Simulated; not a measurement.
# BP (F-43m): F_P, q = 0, part 2 of 2

How does the lattice of BP (F-43m) respond to F_P at charge 0, and which states lie at the filling edge? The model is a cell of 54 host atoms with 1 P taken out and 1 F put in.

Plane-wave PAW DFT, r2SCAN; relaxation and single points of a defect supercell.

So far. Step 2 (Geometry, r2SCAN): Among the atoms that came to bonding distance: B33–F10 1.43 Å (from 1.96).

### Step 3. Single point on the relaxed structure

Level of this step: plane-wave PAW DFT, r2SCAN; single point of a neutral defect supercell on the structure relaxed with r2SCAN; PAW set soft_1.

This run also reports how far each state near the gap is spread.

Contents of q0.point/input.yaml:

```yaml
crystal:
  checkpoint: "../q0.relax.run"
  host: checkpoint
basis:
  ecutwfc: 500
  xc_grid: 2
hamiltonian:
  xc: r2scan
  pseudopotentials: { kind: paw, paw: { folder: soft_1 } }
kpoints:
  mp_grid: { grid: [2, 2, 2], shift: [0.5, 0.5, 0.5] }
scf:
  occupations: { method: fixed }
  max_iter: 80
output:
  forces: true
  eigenvalues: true
  charged_corrections:
    epsilon: 9.31
    static_epsilon: 9.42
    defect_position: [0.25, 0.583333, 0.583333]
  eigenstates: { localisation: true }
  populations: true
  band_densities: [{ bands: [v1, v1] }, { bands: [c1, c1] }]
  write_density: true
  write_potential: true
  volumetric_format: npy
checkpoint:
  read: "../q0.relax.run"
  write: "../q0.point.run"
  compress: false
  write_wavefunctions: false
  write_every: 100000
```

The run is started by

```console
$ dft run input.yaml --threads 4 --pin off --max-ram 7536MiB --backend cpu --events-out ev --progress --plain --runs-dir out
```

Numbers of over 12 decimals in the logs are rounded to 6 here.

Log:

```text
[...]
crystal.checkpoint: the structure is that of <dir>, a `relax` run, at its step 7: its result, under r2scan at a charge of 0 e; 54 atoms read, 0 with a starting moment; crystal.structure_sha256 for this input is
[...]
Crystal: 54 atoms, lattice volume = 630.129 Å³
Basis set: ecut = 500 eV, 16049 PW (Γ), exchange–correlation on 144×144×144 points (8 copies of the dense FFT grid, shifted against one another)
Bands: 163, of which v1, the nominal top of the filled ones, is band 109 counted from 1 (108 counted from 0)
Symmetry: 1 space group operations
[...]
k-points: 4 of 8 (time reversal used)
[...]
Stability of the state it starts from, as read at its close in the unpolarized treatment: not read negative (Ritz values of 1 − χ₀K, real part plus size of imaginary part, from 1.0 to 1.5, by its mixing steps under no symmetry)
[...]
SCF iter   1: F=—  HF=-24796.522901 eV  |F-HF|=—  |Δ(HF+E_count)|=         —  Δρ=8.80e-7  dr2=3.97e-9  dr2_τ=2.75e-10  ethr=5.76e-12  ⟨swp⟩=3.0  Hψ=1538  notcnv=0
[...]
SCF iter   2: F=-24796.522901 eV  HF=-24796.522901 eV  |F-HF|=6.77e-10  |Δ(HF+E_count)|=   1.18e-9  Δρ=5.42e-7  dr2=1.66e-9  dr2_τ=7.25e-11  ethr=1.82e-12  ⟨swp⟩=8.0  Hψ=2955  notcnv=0
SCF 1 converged in 2 iterations: F = -24796.522901 eV  dr2 = 1.66e-9
[...]
SCF converged after 2 iterations
Free energy (F): -24796.522901 eV
[...]
Internal energy: -24796.522901 eV  (E = F + TS)
E sigma→0 (E₀):  -24796.522901 eV
Fermi energy:    9.635271 eV
[...]
--- Forces (eV/Å), atoms counted from 1 ---
  atom   1  B      0.00000290    -0.00099272    -0.00009896
  atom   2  P      0.00192803    -0.00034223    -0.00013532
  [... 1 atom left out ...]
  atom   4  P     -0.00817274    -0.00214855    -0.01037360
  [... 5 atoms left out ...]
  atom  10  F      0.01140048     0.01324365     0.01501137
  [... 5 atoms left out ...]
  atom  16  P      0.00469829    -0.01408296     0.00780532
  atom  17  B      0.00906553    -0.00583009    -0.00526288
  [... 10 atoms left out ...]
  atom  28  P     -0.00935103     0.00440077     0.00405760
  atom  29  B     -0.00752348     0.00722558    -0.00542104
  [... 3 atoms left out ...]
  atom  33  B      0.00317864     0.00428768     0.00694240
  [... 1 atom left out ...]
  atom  35  B     -0.00100723     0.00509963    -0.00212760
  [... 10 atoms left out ...]
  atom  46  P      0.00054399    -0.00741427    -0.01273296
  [... 5 atoms left out ...]
  atom  52  P     -0.00197363    -0.00072823     0.00516230
  [... 2 atoms left out ...]
  max |Σ_I F_I| component: 3.70e-3 eV/Å
--- Band table (eV) ---
[...]
[... further k-points left out ...]
--- Löwdin populations: 54 sites ---
  site symbol       q [e]
     0      B      3.6321
     1      P      4.3003
  [... 1 atom left out ...]
     3      P      4.2732
  [... 5 atoms left out ...]
     9      F      7.3062
  [... 5 atoms left out ...]
    15      P      4.2715
    16      B      3.4810
  [... 10 atoms left out ...]
    27      P      4.2716
    28      B      3.4814
  [... 3 atoms left out ...]
    32      B      3.1874
  [... 1 atom left out ...]
    34      B      3.5175
  [... 10 atoms left out ...]
    45      P      4.2731
  [... 5 atoms left out ...]
    51      P      4.2745
  [... 2 atoms left out ...]
  spilling = 0.008678 (of n_electrons = 218.000000)
--- Band densities, each state counted as filled ---
  window                                       electrons  max residual (eV)  cut levels
  bands: [v1, v1]                               2.000000             3.2e-9           0
  bands: [c1, c1]                               2.000000             2.0e-5           0
```

Wall time 29 s (4 threads of Arm Neoverse V1, shared host); peak memory 2.6 GiB; 1.9 min of CPU time.

From eigenstates.tsv, first k-point; energies on the run's zero. The participation number counts the atoms that a state is spread over, of 54; bands count from 0.

```tsv
spin	band	energy (eV)	occupation	participation	largest share on	share
both	103	7.679	2.00	49.4	B31	0.03
both	104	7.739	2.00	46.5	B3	0.03
both	105	7.839	2.00	48.0	B9	0.03
both	106	8.516	2.00	47.8	B5	0.03
both	107	8.567	2.00	48.7	B9	0.03
both	108	9.095	2.00	14.6	B17	0.14
both	109	10.489	0.00	11.9	B35	0.25
both	110	10.649	0.00	20.1	B17	0.14
both	111	10.905	0.00	51.4	P36	0.03
both	112	11.025	0.00	40.2	B17	0.07
both	113	11.070	0.00	46.1	B35	0.05
```

Under r2SCAN at the first k-point of a 2×2×2 shifted mesh, the highest filled state is spread over 15 of 54 atoms, and the lowest empty one, 1.39 eV above it, is spread over 12 of 54 atoms.

Löwdin populations of the atoms near the centre, and their excess over far atoms of the same element, which can also hold differences between inequivalent host sites (the log counts sites from 0):

```tsv
atom	distance from the centre (Å)	electrons	excess
F10	0.58	7.306	-
B33	2.00	3.187	-0.440
B17	2.21	3.481	-0.146
B35	2.21	3.518	-0.109
B29	2.21	3.481	-0.146
P46	3.19	4.273	-0.029
P4	3.19	4.273	-0.028
P16	3.19	4.272	-0.030
```

Smooth density of the highest filled band in the ac plane at fractional y = 0.583, through the centre, with atoms of P and F within 0.45 Å of it.

Ten steps, logarithmic in the rise over the least value, from '_' (0.00 Å⁻³) to '@' (0.13 Å⁻³), each cell a mean:
```
------::::..==++++++==--::..______..::--==++++++::..::
..............::----::::......____......::::--::..__..
__________......--::..______________________..::--..__
::::::::::----::==++==--..________________..::====--..
--==========++==::==++==--::..____________..--==++==..
++****++++++****++--==++==--::..............--====--..
**####**++++**######++--====--::::------::..::====--::
**%%##**++++++**##%%##++::--==----==++++++--------::--
**####**++----==**##%%##++::::::--++++**++++==--::..--
++******==::++++--++******++--..::==++++++++====....--
====++==--::%%@@%%--==++++++--....::----==------....::
..::------..**@@%%++..--==--::..::::....::::......::::
::....::::::::==++==::::::::..__::----..__________::--
--::__..::::::--------::::::..__::----::..________::--
--::..__..::----======------::__..------::________..::
::::..__..::------------------..__..::::..__________..
__....____..::--::::::::::::::..____....______________
______________................________________________
__________..::::::::::......::::::::..________________
__________..::--==--::::....::------::________________
..__________..::::--::::......::--::......__________..
::..____..::::::::........____........::::::..____..::
----::__..--==++==--..______________::======--::__..::
====--::__--++****++==::__________..::==++++++==....::
```
Columns run along a (9.6 Å), rows up along c (9.6 Å). Atoms in or near the plane, at fractional coordinates: P at (0.25, 0.25), F at (0.27, 0.51), P at (0.25, 0.92), P at (0.58, 0.25), P at (0.58, 0.58), P at (0.58, 0.92), P at (0.92, 0.25), P at (0.92, 0.58), P at (0.92, 0.92).

Smooth density of the lowest empty band in the ac plane at fractional y = 0.583, through the centre, with atoms of P and F within 0.45 Å of it.

Values in units of 1e-2 Å⁻³, 13 rows by 16 columns, each cell a mean:
```
0.2 0.2 0.2 0.2 0.8 0.7 0.4 0.2 0.2 0.1 0.1 0.3 0.8 1.0 0.3 0.2
0.3 0.1 0.1 0.4 0.3 0.3 0.2 0.1 0.2 0.1 0.1 0.1 0.1 0.2 0.3 0.2
1.5 0.9 0.3 0.9 1.5 0.6 0.7 0.5 0.2 0.1 0.1 0.1 0.1 0.6 0.8 0.3
3.9 3.5 0.9 0.6 2.7 4.1 1.2 0.6 0.5 0.4 0.5 0.4 0.3 0.5 0.8 0.4
3.0 4.2 1.4 0.2 0.8 3.3 3.7 1.1 0.4 0.7 1.5 1.3 1.3 1.2 0.5 0.3
0.9 1.3 0.5 0.9 2.2 0.7 1.1 1.2 0.8 0.2 1.0 0.9 0.8 1.4 0.6 0.2
0.2 0.2 0.1 0.9 5.8 3.0 0.2 0.2 0.2 0.1 0.2 0.1 0.2 0.3 0.3 0.2
0.4 0.2 0.2 0.2 0.4 0.4 0.3 0.2 0.1 0.1 0.3 0.2 0.1 0.1 0.1 0.2
0.2 0.2 0.1 0.2 0.3 0.3 0.3 0.4 0.3 0.1 0.2 0.2 0.1 0.1 0.1 0.1
0.0 0.0 0.1 0.1 0.1 0.1 0.1 0.1 0.1 0.1 0.1 0.1 0.0 0.1 0.1 0.0
0.1 0.0 0.1 0.2 0.3 0.4 0.1 0.1 0.3 0.5 0.2 0.1 0.0 0.1 0.1 0.1
0.1 0.0 0.1 0.2 0.3 0.2 0.1 0.1 0.1 0.3 0.2 0.3 0.3 0.1 0.1 0.1
0.4 0.3 0.1 0.5 1.3 1.1 0.3 0.1 0.1 0.1 0.1 0.8 1.4 0.9 0.1 0.2
```
Columns run along a (9.6 Å), rows up along c (9.6 Å). Atoms in or near the plane, at fractional coordinates: P at (0.25, 0.25), F at (0.27, 0.51), P at (0.25, 0.92), P at (0.58, 0.25), P at (0.58, 0.58), P at (0.58, 0.92), P at (0.92, 0.25), P at (0.92, 0.58), P at (0.92, 0.92).

Valence density in the ac plane at fractional y = 0.583, through the centre, with atoms of P and F within 0.45 Å of it. It is the smooth field of the valence electrons, not physical close to the nuclei.

Values in units of 1e0 e/Å³, 13 rows by 16 columns, each cell a mean:
```
0.5 0.4 0.7 0.5 0.5 0.6 0.4 0.6 0.6 0.4 0.7 0.5 0.5 0.7 0.4 0.7
0.5 0.2 0.3 0.5 0.5 0.6 0.3 0.2 0.4 0.4 0.6 0.4 0.2 0.4 0.5 0.5
0.5 0.1 0.1 0.2 0.5 0.7 0.3 0.1 0.2 0.4 0.7 0.4 0.1 0.1 0.4 0.7
0.4 0.2 0.1 0.1 0.2 0.4 0.5 0.4 0.3 0.4 0.5 0.5 0.3 0.3 0.4 0.5
0.5 0.2 0.1 0.2 0.2 0.2 0.3 0.7 0.7 0.6 0.7 0.5 0.6 0.7 0.5 0.7
0.5 0.2 0.2 1.7 4.2 1.0 0.1 0.3 0.5 0.3 0.6 0.4 0.3 0.5 0.4 0.4
0.5 0.2 0.1 0.9 6.1 3.5 0.3 0.1 0.2 0.6 0.7 0.4 0.1 0.1 0.4 0.7
0.5 0.3 0.2 0.2 0.5 0.8 0.4 0.2 0.2 0.3 0.5 0.4 0.2 0.2 0.2 0.5
0.5 0.5 0.6 0.5 0.6 0.5 0.5 0.6 0.6 0.6 0.6 0.5 0.6 0.6 0.5 0.6
0.5 0.3 0.6 0.5 0.4 0.6 0.4 0.5 0.6 0.3 0.6 0.4 0.4 0.6 0.3 0.5
0.5 0.2 0.2 0.4 0.6 0.6 0.2 0.1 0.3 0.6 0.7 0.4 0.1 0.2 0.5 0.7
0.5 0.2 0.1 0.2 0.5 0.6 0.3 0.1 0.1 0.3 0.6 0.4 0.2 0.1 0.2 0.5
0.5 0.5 0.5 0.4 0.5 0.5 0.5 0.5 0.4 0.5 0.5 0.5 0.5 0.4 0.5 0.5
```
Columns run along a (9.6 Å), rows up along c (9.6 Å). Atoms in or near the plane, at fractional coordinates: P at (0.25, 0.25), F at (0.27, 0.51), P at (0.25, 0.92), P at (0.58, 0.25), P at (0.58, 0.58), P at (0.58, 0.92), P at (0.92, 0.25), P at (0.92, 0.58), P at (0.92, 0.92).

### Step 4. Outcome

| Property | Result |
| --- | --- |
| charge | 0 |
| total moment | none, the run has no spin polarisation |
| energy gained in the first finished relaxation of this state as set up | 2.40 eV, from the randomly displaced start |
| largest displacement from the ideal sites | 0.57 Å |
| neighbours of F10 | B 1.43, B 2.45, B 2.45, B 2.49, P 2.75, P 2.78, P 2.78 Å |
| move of F10 off its site | 0.57 Å |
| highest filled state at the first k-point | spread over 15 of 54 atoms |
| lowest empty state at the first k-point | 1.39 eV above it, spread over 12 of 54 atoms |

What this shows: At charge 0 the cell relaxes by 2.40 eV from its start (a figure that depends in part on that start) in its first finished relaxation; after the last one (r2SCAN) atoms stand up to 0.57 Å from the ideal sites; at the first k-point the highest filled state is spread over 15 of 54 atoms and the lowest empty one lies 1.39 eV above it. place-levels (r2SCAN) holds charge 0 at 0 μB (lowest) and 2 μB (0.33 eV over the lowest), and puts (+1/0) at 0.44 eV and (0/−1) at 1.42 eV above the valence top, with a gap of 1.41 eV. The energy fell by 2.399 eV from the randomly displaced start; against the sites as typed, F10 ends farthest off, by 0.57 Å, once the mean shift is taken out. What this leaves open: r2SCAN makes the gap too small and tends to spread out bound carriers.

[Logs are printed without paths, hosts, clocks, repeated set-up lines and the standing remarks that a program may print on its own settings, such as how far it seeks lower states.]

[Hosts, paths, dates, database ids (printed as entryN), source tags and the programs' standing remarks are cut or masked in the printed files.]

[A defect's name tells the site on which it was built; relaxed atoms can leave that site.]

[For some hosts the program warned that the k-mesh of the response run may be too coarse for force constants and the static dielectric constant; such warnings are not shown here.]
